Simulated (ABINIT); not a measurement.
PbO (P4/nmm), treated twice.

The database entry behind the starting cell differs from later determinations by our own check (c about 1 % long), so it need not match the best structure at ambient conditions.

It takes space group P4/nmm (No. 129, tetragonal). Conventional cell: a = 3.960 Å, b = 3.960 Å, c = 5.070 Å, α = 90.00°, β = 90.00°, γ = 90.00°. Nearest to Pb lie 4 O at 2.32 Å. Nearest to O lie 4 Pb at 2.32 Å. Farther neighbours and most contacts between anions are not listed.

```
Pb O
1.0
     3.96000    0.00000    0.00000
     0.00000    3.96000    0.00000
     0.00000    0.00000    5.07000
Pb O
2 2
Direct
  0.00000 0.50000 0.23936
  0.50000 0.00000 0.76064
  0.00000 0.00000 0.00000
  0.50000 0.50000 0.00000
```

 The runs that relaxed it are not among those shown. Spin-orbit coupling is left out unless a run names it.

The first (ABINIT, G0W0 on PBE, norm-conserving files, 4×4×2 mesh, 101 bands, screening to 106.1 eV, Godby-Needs plasmon pole) moved the gap on the mesh from 1.12 eV to 1.14 eV.

**Question.** What gap does the second give (ABINIT, evGW on PBE, norm-conserving files, 4×4×2 mesh, 101 bands, screening to 106.1 eV, Godby-Needs plasmon pole, carried to self-consistency)?

1.30 eV, that is +0.16 eV from the first. Updating W too weakens the screening and widens the gap further.

The 4×4×2 mesh is coarse for this cell, which bears on the long-range parts of exchange and screening.

Where an edge is built on 6p states of lead, bismuth or thallium, scalar-relativistic gaps usually stand too wide, by a few tenths to over one eV.

Wall times in the study that this comes from, which may hold more runs than are used here (ABINIT, PBE, PbO, 4 atoms, cutoff 42 Ha), all on 8 MPI ranks of AMD EPYC 9R45 (Zen 5), shared host:

| run | k-mesh | bands | screening cutoff | frequencies | runs | wall time |
| --- | --- | --- | --- | --- | --- | --- |
| SCF | 6×6×4 | – | – | – | 1 | 26 s |
| states at fixed density | 4×4×2 | 111 | – | – | 1 | 30 s |
| screening | 4×4×2 | 101 | 3.9 Ha | plasmon pole | 1 | 27 s |
| G0W0 self-energy | 4×4×2 | 101 | 3.9 Ha | plasmon pole | 1 | 5.4 s |
| screening, one cycle | 4×4×2 | 101 | 3.9 Ha | plasmon pole | 6 | 9.3 to 19 s each |
| evGW self-energy, one cycle | 4×4×2 | 101 | 3.9 Ha | plasmon pole | 3 | 79 s each |

Each time is that of one step. Some steps read the files of earlier runs, which need not all be listed here.

[Paths, hosts, dates, memory and timing lines, banners, echoed tables and standing remarks are left out of the program output.]

[Logs are printed without paths, hosts, clocks, repeated set-up lines and the standing remarks that a program may print on its own settings, such as how far it seeks lower states.]

[Runs of the session that timed out or met a known fault of the program may be left out.]

[Hosts, paths, dates, database ids (printed as entryN), source tags and the programs' standing remarks are cut or masked in the printed files.]

[G0W0 gaps are taken among the corrected bands and points alone; a level outside them can change the order at an edge.]

[Where the unnamed code stands beside ABINIT at settings called matched, ABINIT's density can come from a denser mesh and the files from another edition; pairs whose starting gaps differed by over 0.03 eV were left out, so agreement reads better than it is.]
